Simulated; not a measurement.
# The substitutional impurity Si_P in KPF6 (R-3) at charge 0

Wanted: the geometry of Si_P at charge 0 in KPF6 (R-3), and the states that it brings. We take a cell of 64 host atoms with 1 P taken out and 1 Si put in.

Calculated with an electronic-structure code; plane-wave PAW DFT, PBEsol and LDA; relaxation and single points of a defect supercell.

### Step 1. The structure

The cell holds 64 atoms: 8 K, 7 P, 48 F and 1 Si. Cell: a = 9.665 Å, b = 9.665 Å, c = 9.665 Å, α = 98.2°, β = 98.2°, γ = 98.2°. It derives from KPF6 (space group R-3). Nearest the centre at fractional (0.500, 0.500, 0.500): Si58 at 0.00 Å, F52 at 1.63 Å, F32 at 1.63 Å, F43 at 1.63 Å, F23 at 1.63 Å, F14 at 1.63 Å, F37 at 1.63 Å, K57 at 3.54 Å.

Coordinates:

```xyz
64
Lattice="7.3059 4.2181 4.7174 -7.3059 4.2181 4.7174 0.0000 -8.4361 4.7174" Properties=species:S:1:pos:R:3 pbc="T T T"
K     0.0000    0.0000    3.5380
P     0.0000    0.0000    0.0000
F    -2.4695    1.5192    3.3042
F    -0.0809   -2.8983    3.3042
F    -2.5505   -1.3791    3.7719
F     0.0809    2.8983    3.7719
F     2.4695   -1.5192    3.7719
F     2.5505    1.3791    3.3042
K     0.0000   -4.2181    5.8967
P     0.0000   -4.2181    2.3587
F    -2.4695   -2.6988    5.6629
F    -0.0809   -7.1163    5.6629
F    -2.5505   -5.5971    6.1306
F     0.0809   -1.3198    6.1306
F     2.4695   -5.7373    6.1306
F     2.5505   -2.8390    5.6629
K    -3.6529    2.1090    5.8967
P    -3.6529    2.1090    2.3587
F    -6.1225    3.6283    5.6629
F    -3.7339   -0.7893    5.6629
F    -6.2034    0.7300    6.1306
F    -3.5720    5.0073    6.1306
F    -1.1834    0.5898    6.1306
F    -1.1025    3.4881    5.6629
K    -3.6529   -2.1090    8.2554
P    -3.6529   -2.1090    4.7174
F    -6.1225   -0.5898    8.0216
F    -3.7339   -5.0073    8.0216
F    -6.2034   -3.4881    8.4893
F    -3.5720    0.7893    8.4893
F    -1.1834   -3.6283    8.4893
F    -1.1025   -0.7300    8.0216
K     3.6529    2.1090    5.8967
P     3.6529    2.1090    2.3587
F     1.1834    3.6283    5.6629
F     3.5720   -0.7893    5.6629
F     1.1025    0.7300    6.1306
F     3.7339    5.0073    6.1306
F     6.1225    0.5898    6.1306
F     6.2034    3.4881    5.6629
K     3.6529   -2.1090    8.2554
P     3.6529   -2.1090    4.7174
F     1.1834   -0.5898    8.0216
F     3.5720   -5.0073    8.0216
F     1.1025   -3.4881    8.4893
F     3.7339    0.7893    8.4893
F     6.1225   -3.6283    8.4893
F     6.2034   -0.7300    8.0216
K     0.0000    4.2181    8.2554
P     0.0000    4.2181    4.7174
F    -2.4695    5.7373    8.0216
F    -0.0809    1.3198    8.0216
F    -2.5505    2.8390    8.4893
F     0.0809    7.1163    8.4893
F     2.4695    2.6988    8.4893
F     2.5505    5.5971    8.0216
K     0.0000    0.0000   10.6141
Si    0.0000    0.0000    7.0761
F    -2.4695    1.5192   10.3803
F    -0.0809   -2.8983   10.3803
F    -2.5505   -1.3791   10.8480
F     0.0809    2.8983   10.8480
F     2.4695   -1.5192   10.8480
F     2.5505    1.3791   10.3803
```

The host's dielectric constants go in as inputs: (1.88, 1.88, 1.92) for the electrons alone, (7.64, 7.64, 5.17) with the ions, computed on the host (DFPT, PBEsol).

The cell's shortest repeat is 9.7 Å.

The total moment is held at 1 μB.

### Step 2. Relaxing the atoms, PBEsol

Each atom starts 0.03 Å or so off its site in a random direction: a symmetric start keeps its symmetry, and would miss off-centre moves and Jahn–Teller distortions. Forces are taken at one point at (¼, ¼, ¼). The electron count is odd, so at least one spin is unpaired; this run locks the moment at 1 μB.

q0_M1.relax/input.yaml reads:

```yaml
crystal:
  lattice:
    - [3.65294298, 2.10902761, 2.35869557]
    - [-3.65294298, 2.10902761, 2.35869557]
    - [0.0, -4.21805522, 2.35869557]
  atoms:
    - { symbol: K, position: [0.5, 0.5, 0.5] }
    - { symbol: P, position: [0.0, 0.0, 0.0] }
    - { symbol: F, position: [0.24899483, 0.92503077, 0.22684005] }
    - { symbol: F, position: [0.22684005, 0.24899483, 0.92503077] }
    - { symbol: F, position: [0.07496923, 0.77315995, 0.75100517] }
    - { symbol: F, position: [0.77315995, 0.75100517, 0.07496923] }
    - { symbol: F, position: [0.75100517, 0.07496923, 0.77315995] }
    - { symbol: F, position: [0.92503077, 0.22684005, 0.24899483] }
  supercell: [2, 2, 2]
  defects: [{ substitution: { at: 57, symbol: Si } }]
basis:
  ecutwfc: 420
  xc_grid: 2
hamiltonian:
  xc: pbesol
kpoints:
  mp_grid: { grid: [1, 1, 1], shift: [0.25, 0.25, 0.25] }
magnetization:
  spin_polarized: true
  initial_magnetization: 1
  spin_locking: { lock_magnetization: hard }
scf:
  occupations: { method: fixed }
  max_iter: 80
output:
  forces: true
  charged_corrections: { epsilon: [1.88, 1.88, 1.92], static_epsilon: [7.64, 7.64, 5.17] }
relax:
  f_tol: 0.01
  max_steps: 80
  random_displacement: { amplitude: 0.03, seed: 8061 }
checkpoint:
  write: "../q0_M1.relax.run"
  compress: false
  write_wavefunctions: true
  write_every: 100000
```

Started as:

```console
> dft run input.yaml --threads 2 --pin off --max-ram 3768MiB --backend cpu --events-out ev --progress --plain --runs-dir out
```

Numbers of over 12 decimals in the logs are rounded to 6 here.

The program printed:

```text
[... repeated set-up lines and file paths are left out, and long positions are rounded to six places ...]
Engine: dft, aarch64-unknown-linux-gnu
Pseudopotentials: kind: paw
Pseudopotential: K, paw, valence charge 9, recommended cutoff 420 eV (normal), K.paw
Pseudopotential: P, paw, valence charge 5, recommended cutoff 420 eV (normal), P.paw
Pseudopotential: F, paw, valence charge 7, recommended cutoff 420 eV (normal), F.paw
Pseudopotential: Si, paw, valence charge 4, recommended cutoff 420 eV (normal), Si.paw
Functional definition: PBEsol
  exchange = pbesol_x
  correlation = pbesol_c
Crystal: 64 atoms, lattice volume = 872.245 Å³
Basis set: ecut = 420 eV, 17013 PW (Γ), exchange–correlation on 144×144×144 points (8 copies of the dense FFT grid, shifted against one another)
Bands: 288, of which v1, the nominal top of the filled ones, is band 224 counted from 1 (223 counted from 0)
Symmetry: 1 space group operations
k-points: 1
Non-local potential: K, projectors of the file, l = 0: 3, l = 1: 2, l = 2: 2
Non-local potential: P, projectors of the file, l = 0: 2, l = 1: 2, l = 2: 2
Non-local potential: F, projectors of the file, l = 0: 2, l = 1: 2, l = 2: 1
Non-local potential: Si, projectors of the file, l = 0: 2, l = 1: 2, l = 2: 2
PAW form: soft (Blöchl's): semilocal exchange-correlation on the pseudo side does not see the compensation charge
PAW frozen core: K, regenerated for the run's functional, and the local potential with it (the file was generated under x = pbe(κ = 0.804, μ = 0.219515), c = pbe(β = 0.066725))
PAW frozen core: P, regenerated for the run's functional, and the local potential with it (the file was generated under x = pbe(κ = 0.804, μ = 0.219515), c = pbe(β = 0.066725))
PAW frozen core: F, regenerated for the run's functional, and the local potential with it (the file was generated under x = pbe(κ = 0.804, μ = 0.219515), c = pbe(β = 0.066725))
PAW frozen core: Si, regenerated for the run's functional, and the local potential with it (the file was generated under x = pbe(κ = 0.804, μ = 0.219515), c = pbe(β = 0.066725))
PAW one-centre angular grid: K, 110 points (default); XC on 64 Gauss nodes
PAW one-centre angular grid: P, 110 points (default); XC on 64 Gauss nodes
PAW one-centre angular grid: F, 110 points (default); XC on 64 Gauss nodes
PAW one-centre angular grid: Si, 110 points (default); XC on 64 Gauss nodes
Initial density: superposition of atomic densities (chi_scale 0.1, normalization cell, long waves kept (reshape's long-wave potential 0.03 eV rms))
Starting moments: Σ|m| = 1 μB on 64 of 64 sites
Initial wavefunctions: pseudopotential atomic-orbital guess
Functional: x = pbesol(κ = 0.804, μ = 0.123457), c = pbesol(β = 0.046)
SCF iter   1: F=—  HF=-56426.092420 eV  |F-HF|=—  |Δ(HF+E_count)|=         —  Δρ=3.51e-2 (↑3.49e-2 ↓3.51e-2)  dr2=6.29e1  dr2_m=4.96e-2  M=1.000 μB ∫|m|=1.037 μB  β_m=0.30  ethr=3.10e-3  ⟨swp⟩=8.0  Hψ=2020  notcnv=0  defer=122
preconditioner: auto → Resta (q_TF=auto, 2.441 Å⁻¹)  ε∞=3.2  [insulator: Δε(μ)=0.119 eV  Ē_g=17.685 eV  n_scr=212 (ndim 8)  ℏωp=26.1 eV  f_vac=0.071  ε∞_Penn≈3.2]
spin=Collinear: Resta preconditioning applied to the charge; magnetization (m = ρ↑ − ρ↓) channel mixes plain (no charge-response kernel on spin).
SCF iter   2: F=—  HF=-56411.740886 eV  |F-HF|=—  |Δ(HF+E_count)|=    1.44e1  Δρ=2.68e-2 (↑2.40e-2 ↓2.68e-2)  dr2=2.99e1  dr2_m=3.36e-1  M=1.000 μB ∫|m|=1.087 μB  β_m=0.58  ethr=3.10e-3  ⟨swp⟩=6.0  Hψ=1074  notcnv=0  defer=124
SCF iter   3: F=—  HF=-56401.216174 eV  |F-HF|=—  |Δ(HF+E_count)|=    1.05e1  Δρ=2.98e-2 (↑1.28e-2 ↓2.98e-2)  dr2=1.39e1  dr2_m=8.82e-1  M=1.000 μB ∫|m|=1.193 μB  β_m=0.49  ethr=3.10e-3  ⟨swp⟩=6.0  Hψ=1083  notcnv=0  defer=123
SCF iter   4: F=—  HF=-56397.963094 eV  |F-HF|=—  |Δ(HF+E_count)|=    3.25e0  Δρ=1.64e-2 (↑5.21e-3 ↓1.64e-2)  dr2=4.14e0  dr2_m=4.19e-1  M=1.000 μB ∫|m|=1.145 μB  β_m=0.65  ethr=3.10e-3  ⟨swp⟩=4.5  Hψ=996  notcnv=0  defer=123
SCF iter   5: F=—  HF=-56397.707331 eV  |F-HF|=—  |Δ(HF+E_count)|=   2.56e-1  Δρ=7.42e-3 (↑4.03e-3 ↓7.42e-3)  dr2=9.02e-1  dr2_m=5.45e-2  M=1.000 μB ∫|m|=1.111 μB  β_m=0.66  ethr=9.26e-4  ⟨swp⟩=5.0  Hψ=967  notcnv=0  defer=125
SCF iter   6: F=—  HF=-56397.557136 eV  |F-HF|=—  |Δ(HF+E_count)|=   1.50e-1  Δρ=8.26e-3 (↑1.99e-3 ↓8.26e-3)  dr2=6.06e-1  dr2_m=1.32e-1  M=1.000 μB ∫|m|=1.118 μB  β_m=0.61  ethr=2.02e-4  ⟨swp⟩=4.0  Hψ=933  notcnv=0  defer=125
SCF iter   7: F=—  HF=-56397.585120 eV  |F-HF|=—  |Δ(HF+E_count)|=   2.80e-2  Δρ=1.05e-2 (↑1.49e-3 ↓1.05e-2)  dr2=8.91e-1  dr2_m=1.94e-1  M=1.000 μB ∫|m|=1.117 μB  β_m=0.43  ethr=1.36e-4  ⟨swp⟩=3.0  Hψ=913  notcnv=0  defer=125
SCF iter   8: F=—  HF=-56397.508750 eV  |F-HF|=—  |Δ(HF+E_count)|=   7.64e-2  Δρ=4.42e-3 (↑6.39e-4 ↓4.42e-3)  dr2=2.05e-1  dr2_m=3.87e-2  M=1.000 μB ∫|m|=1.109 μB  β_m=0.50  ethr=1.36e-4  ⟨swp⟩=2.0  Hψ=802  notcnv=0  defer=125
SCF iter   9: F=—  HF=-56397.491918 eV  |F-HF|=—  |Δ(HF+E_count)|=   1.68e-2  Δρ=3.38e-3 (↑4.84e-4 ↓3.38e-3)  dr2=1.39e-1  dr2_m=2.22e-2  M=1.000 μB ∫|m|=1.104 μB  β_m=0.54  ethr=4.59e-5  ⟨swp⟩=3.5  Hψ=597  notcnv=0  defer=125
SCF iter  10: F=—  HF=-56397.466057 eV  |F-HF|=—  |Δ(HF+E_count)|=   2.59e-2  Δρ=1.78e-3 (↑2.84e-4 ↓1.78e-3)  dr2=5.07e-2  dr2_m=6.21e-3  M=1.000 μB ∫|m|=1.097 μB  β_m=0.53  ethr=3.10e-5  ⟨swp⟩=4.5  Hψ=799  notcnv=0  defer=125
SCF iter  11: F=—  HF=-56397.454972 eV  |F-HF|=—  |Δ(HF+E_count)|=   1.11e-2  Δρ=1.27e-3 (↑1.99e-4 ↓1.27e-3)  dr2=1.58e-2  dr2_m=3.04e-3  M=1.000 μB ∫|m|=1.093 μB  β_m=0.53  ethr=1.13e-5  ⟨swp⟩=4.5  Hψ=815  notcnv=0  defer=127
SCF iter  12: F=—  HF=-56397.453207 eV  |F-HF|=—  |Δ(HF+E_count)|=   1.76e-3  Δρ=9.26e-4 (↑2.10e-4 ↓9.26e-4)  dr2=7.92e-3  dr2_m=1.55e-3  M=1.000 μB ∫|m|=1.093 μB  β_m=0.52  ethr=3.53e-6  ⟨swp⟩=4.0  Hψ=791  notcnv=0  defer=125
SCF iter  13: F=—  HF=-56397.452785 eV  |F-HF|=—  |Δ(HF+E_count)|=   4.22e-4  Δρ=1.16e-3 (↑1.87e-4 ↓1.16e-3)  dr2=1.01e-2  dr2_m=2.29e-3  M=1.000 μB ∫|m|=1.092 μB  β_m=0.39  ethr=1.77e-6  ⟨swp⟩=3.5  Hψ=881  notcnv=0  defer=125
SCF iter  14: F=—  HF=-56397.451925 eV  |F-HF|=—  |Δ(HF+E_count)|=   8.60e-4  Δρ=1.42e-4 (↑9.47e-5 ↓1.42e-4)  dr2=7.95e-4  dr2_m=2.08e-5  M=1.000 μB ∫|m|=1.092 μB  β_m=0.41  ethr=1.77e-6  ⟨swp⟩=2.0  Hψ=762  notcnv=0  defer=125
SCF iter  15: F=—  HF=-56397.453618 eV  |F-HF|=—  |Δ(HF+E_count)|=   1.69e-3  Δρ=1.17e-4 (↑4.50e-5 ↓1.17e-4)  dr2=1.94e-4  dr2_m=3.10e-5  M=1.000 μB ∫|m|=1.092 μB  β_m=0.44  ethr=1.78e-7  ⟨swp⟩=2.5  Hψ=856  notcnv=0  defer=125
[...]
SCF iter  20: F=—  HF=-56397.453597 eV  |F-HF|=—  |Δ(HF+E_count)|=   5.06e-7  Δρ=7.32e-6 (↑3.36e-6 ↓7.32e-6)  dr2=6.29e-7  dr2_m=1.23e-7  M=1.000 μB ∫|m|=1.092 μB  β_m=0.49  ethr=4.56e-10  ⟨swp⟩=3.0  Hψ=1349  notcnv=0
SCF iter  21: F=—  HF=-56397.453597 eV  |F-HF|=—  |Δ(HF+E_count)|=   1.41e-7  Δρ=6.04e-6 (↑1.40e-6 ↓6.04e-6)  dr2=2.36e-7  dr2_m=6.83e-8  M=1.000 μB ∫|m|=1.092 μB  β_m=0.52  ethr=1.41e-10  ⟨swp⟩=3.0  Hψ=1255  notcnv=0
SCF iter  22: F=—  HF=-56397.453597 eV  |F-HF|=—  |Δ(HF+E_count)|=   4.39e-8  Δρ=5.86e-6 (↑7.82e-7 ↓5.86e-6)  dr2=2.36e-7  dr2_m=6.01e-8  M=1.000 μB ∫|m|=1.092 μB  β_m=0.37  ethr=5.28e-11  ⟨swp⟩=3.0  Hψ=1142  notcnv=0
SCF iter  23: F=-56397.453597 eV  HF=-56397.453597 eV  |F-HF|=8.43e-9  |Δ(HF+E_count)|=   1.39e-8  Δρ=1.71e-6 (↑4.67e-7 ↓1.71e-6)  dr2=2.16e-8  dr2_m=5.39e-9  M=1.000 μB ∫|m|=1.092 μB  ethr=5.28e-11  ⟨swp⟩=2.5  Hψ=1000  notcnv=0
SCF 1 converged in 23 iterations: F = -56397.453597 eV  dr2 = 2.16e-8
  greatest PAW one-centre occupation: 0.986 electrons in one spin orbital (limit 2), on the K atom at site 56 (counted from 0), in its partial waves of l = 0
relax step   1: F+E_penalty+E_count = -56397.45359743 eV  Δ(F+E_penalty+E_count) = +0.000e0 eV  max|allowed force component| = 2.344e0 eV/Å  Δτ_max = 0.0000 Å  (23 SCF iters, dr2 threshold 2.50e-6 eV, accepted)
[... the SCF cycles and remarks between the steps are left out from here to the last step ...]
relax step   2: F+E_penalty+E_count = -56397.88093047 eV  Δ(F+E_penalty+E_count) = -4.273e-1 eV  max|allowed force component| = 1.627e0 eV/Å  Δτ_max = 0.1428 Å  (13 SCF iters, dr2 threshold 1.00e-4 eV, accepted)
relax step   3: F+E_penalty+E_count = -56398.20979024 eV  Δ(F+E_penalty+E_count) = -3.289e-1 eV  max|allowed force component| = 8.956e-2 eV/Å  Δτ_max = 0.1039 Å  (12 SCF iters, dr2 threshold 1.00e-4 eV, accepted)
relax step   4: F+E_penalty+E_count = -56398.21627356 eV  Δ(F+E_penalty+E_count) = -6.483e-3 eV  max|allowed force component| = 4.171e-2 eV/Å  Δτ_max = 0.0361 Å  (15 SCF iters, dr2 threshold 5.01e-7 eV, accepted)
relax step   5: F+E_penalty+E_count = -56398.21756852 eV  Δ(F+E_penalty+E_count) = -1.295e-3 eV  max|allowed force component| = 5.176e-3 eV/Å  Δτ_max = 0.0177 Å  (13 SCF iters, dr2 threshold 1.09e-7 eV, accepted)
relax step   6: F+E_penalty+E_count = -56398.21756852 eV  Δ(F+E_penalty+E_count) = -8.004e-11 eV  max|allowed force component| = 5.179e-3 eV/Å  Δτ_max = 0.0000 Å  (2 SCF iters, accepted)
relax step   7: F+E_penalty+E_count = -56398.21799331 eV  Δ(F+E_penalty+E_count) = -4.248e-4 eV  max|allowed force component| = 1.300e-2 eV/Å  Δτ_max = 0.0142 Å  (12 SCF iters, accepted)
relax step   8: F+E_penalty+E_count = -56398.21834989 eV  Δ(F+E_penalty+E_count) = -3.566e-4 eV  max|allowed force component| = 1.220e-2 eV/Å  Δτ_max = 0.0191 Å  (11 SCF iters, dr2 threshold 1.69e-7 eV, accepted)
relax step   9: F+E_penalty+E_count = -56398.21847040 eV  Δ(F+E_penalty+E_count) = -1.205e-4 eV  max|allowed force component| = 8.866e-3 eV/Å  Δτ_max = 0.0107 Å  (12 SCF iters, dr2 threshold 1.31e-7 eV, accepted)
iter 1 solved again at ethr=1.00e-12 eV; its pass at ethr=3.10e-3 eV (dr2=3.93e-9 eV) is discarded
SCF iter   1: F=—  HF=-56398.218470 eV  |F-HF|=—  |Δ(HF+E_count)|=         —  Δρ=5.82e-7 (↑3.06e-7 ↓5.82e-7)  dr2=3.98e-9  dr2_m=4.16e-10  M=1.000 μB ∫|m|=1.095 μB  β_m=0.30  ethr=1.00e-12  ⟨swp⟩=2.0  Hψ=1775  notcnv=0  defer=121
SCF iter   2: F=-56398.218470 eV  HF=-56398.218470 eV  |F-HF|=2.04e-10  |Δ(HF+E_count)|=  6.55e-10  Δρ=4.72e-7 (↑2.17e-7 ↓4.72e-7)  dr2=2.36e-9  dr2_m=3.06e-10  M=1.000 μB ∫|m|=1.095 μB  ethr=1.00e-12  ⟨swp⟩=2.0  Hψ=1000  notcnv=0
SCF 10 converged in 2 iterations: F = -56398.218470 eV  dr2 = 2.36e-9
relax step  10: F+E_penalty+E_count = -56398.21847040 eV  Δ(F+E_penalty+E_count) = -8.149e-10 eV  max|allowed force component| = 8.864e-3 eV/Å  Δτ_max = 0.0000 Å  (2 SCF iters, accepted)
NSCF: frozen V_eff on 1 k-points
the band table was solved once a step of the walk had ended and its energy, with any forces and stress, was formed, with the checks that follow a solve (2617 applications of the Hamiltonian). They found nothing against the state; [...]
SCF converged after 2 iterations
Magnetization: 1.0000 μB (224.0000 up, 223.0000 down)
Absolute magnetization: 1.0966 μB (∫|ρ↑−ρ↓|, with the PAW one-centre terms)
Spin contamination: 0.0008 ħ² per cell (⟨S²⟩ above its minimum at these occupations)
Per-site moments (μB) at R_I (Å): [(-0.000280283, 1.184698), (-6.582721089996617e-5, 0.670532), (0.00234525, 0.670130), [... 61 left out ...]
Free energy (F): -56398.218470 eV
Harris-Foulkes:  -56398.218470 eV  (|F-HF|=2.04e-10)
Internal energy: -56398.218470 eV  (E = F + TS)
E sigma→0 (E₀):  -56398.218470 eV
Fermi energy:    0.375955 (↑ 0.375955, ↓ 0.363653) eV
--- Per-component energies (eV) ---
  E_band       = -3474.795607
  E_kinetic    = 12575.951388
  E_local      = -37752.614899  (includes V_loc(G=0)·N_el)
  E_nonlocal   = 3865.200591
  E_hartree    = 13981.491632
  E_xc         = -5340.366964
  E_vxc        = -6670.937488  (∫ρ·V_xc dr)
  E_paw        = -19769.991391  (= ΣΔE_a)
  E_vpaw       = -3455.477594  (= ΣTr[D̂ρ^β])
  E_aug_tail   = 0.099120  (compensation charges beyond the density's cutoff)
  E_ewald      = -23961.242508
  E_core_change = 3.254561  (= ΣΔE_core)
  E_smearing   = -0.000000  (= −TS)
  E_closure    = -0.000000  (closes the sum)
  Σ components = -56398.218470   (vs F -56398.218470, Δ=0.00e0)
--- Forces (eV/Å), atoms counted from 1 ---
  atom   1  K      0.00079021    -0.00010781     0.00032398
  atom   2  P     -0.00455693     0.00682722     0.00524075
  [... 11 atoms left out ...]
  atom  14  F      0.00147945     0.00056617    -0.00109267
  [... 8 atoms left out ...]
  atom  23  F      0.00199880    -0.00153736    -0.00017225
  [... 8 atoms left out ...]
  atom  32  F      0.00270713    -0.00050975    -0.00180025
  [... 4 atoms left out ...]
  atom  37  F     -0.00032746    -0.00125767    -0.00040490
  [... 5 atoms left out ...]
  atom  43  F     -0.00104633     0.00028828     0.00005834
  [... 8 atoms left out ...]
  atom  52  F      0.00161986    -0.00279303    -0.00210685
  [... 2 atoms left out ...]
  atom  55  F      0.00490059    -0.00234594     0.00345188
  [... 1 atom left out ...]
  atom  57  K     -0.00094393     0.00150037    -0.00114844
  atom  58  Si    -0.00863143     0.00259527     0.00388763
  [... 6 atoms left out ...]
  max |Σ_I F_I| component: 4.44e-6 eV/Å
--- Band table (eV) ---
  k-point 0 ↑: bands = ["-25.0495", "-25.0479", "-25.0471", "-25.0438", [... 280 left out ...] "13.6117", "13.7082", "13.7083", "13.7219"]
  k-point 0 ↓: bands = ["-25.0495", "-25.0480", "-25.0472", "-25.0439", [... 280 left out ...] "13.6143", "13.7101", "13.7102", "13.7259"]
--- Relaxed structure (10 steps of the walk, 10 accepted, 0 SCFs on fresh bases) ---
  F+E_penalty+E_count = -56398.21847040 eV   max|allowed force component| = 8.864e-3 eV/Å
  atoms:
    - { symbol: K, position: [0.251667, 0.252003, 0.252142] }
    - { symbol: P, position: [-0.000297, 4.888451692436065e-5, 0.000227] }
    [... 11 atoms left out ...]
    - { symbol: F, position: [0.375810, 0.375799, 0.538972] }
    [... 8 atoms left out ...]
    - { symbol: F, position: [0.375720, 0.538743, 0.376098] }
    [... 8 atoms left out ...]
    - { symbol: F, position: [0.461315, 0.624105, 0.624386] }
    [... 4 atoms left out ...]
    - { symbol: F, position: [0.538631, 0.375813, 0.375887] }
    [... 5 atoms left out ...]
    - { symbol: F, position: [0.624191, 0.461136, 0.624219] }
    [... 8 atoms left out ...]
    - { symbol: F, position: [0.624053, 0.624150, 0.461364] }
    [... 2 atoms left out ...]
    - { symbol: F, position: [0.880168, 0.539233, 0.382804] }
    [... 1 atom left out ...]
    - { symbol: K, position: [0.747885, 0.748032, 0.748339] }
    - { symbol: Si, position: [0.499969, 0.499893, 0.500146] }
    [... 6 atoms left out ...]
```

Run time: 11 min. Hardware: 2 threads of Arm Neoverse V2, shared host; peak memory 2.8 GiB.

Step by step:

| step | energy less that of the first step (eV) | largest force component (eV/Å) |
| --- | --- | --- |
| 1 | 0.0000 | 2.3443 |
| 2 | -0.4273 | 1.6272 |
| 3 | -0.7562 | 0.0896 |
| 4 | -0.7627 | 0.0417 |
| 5 | -0.7640 | 0.0052 |
| 6 | -0.7640 | 0.0052 |
| 7 | -0.7644 | 0.0130 |
| 8 | -0.7648 | 0.0122 |
| 9 | -0.7649 | 0.0089 |
| 10 | -0.7649 | 0.0089 |

The atoms that moved most (Å, from the sites as typed, ahead of the random displacement, the mean shift of all atoms taken out):

| atom | dx | dy | dz | length |
| --- | --- | --- | --- | --- |
| F52 | 0.082 | 0.056 | 0.043 | 0.108 |
| F37 | 0.088 | -0.041 | -0.043 | 0.107 |
| F23 | -0.006 | 0.097 | -0.042 | 0.106 |
| F32 | -0.085 | 0.044 | 0.044 | 0.106 |
| F43 | 0.009 | -0.095 | 0.043 | 0.105 |
| F14 | -0.079 | -0.054 | -0.042 | 0.105 |
| F31 | 0.038 | 0.088 | 0.011 | 0.097 |
| F53 | 0.057 | -0.077 | 0.012 | 0.096 |

The largest force component ends at 0.0089 eV/Å, within the tolerance of 0.01 eV/Å. The energy fell by 0.76 eV, counted from the randomly displaced start.

Neighbours of Si58 at the end:

| atom | distance (Å) |
| --- | --- |
| F37 | 1.693 |
| F43 | 1.693 |
| F14 | 1.693 |
| F52 | 1.693 |
| F23 | 1.693 |
| F32 | 1.693 |
| K1 | 3.511 |
| K57 | 3.511 |

(Continued in part 2 of 3.)

[Logs are printed without paths, hosts, clocks, repeated set-up lines and the standing remarks that a program may print on its own settings, such as how far it seeks lower states.]

[Hosts, paths, dates, database ids (printed as entryN), source tags and the programs' standing remarks are cut or masked in the printed files.]

[A defect's name tells the site on which it was built; relaxed atoms can leave that site.]

[For some hosts the program warned that the k-mesh of the response run may be too coarse for force constants and the static dielectric constant; such warnings are not shown here.]
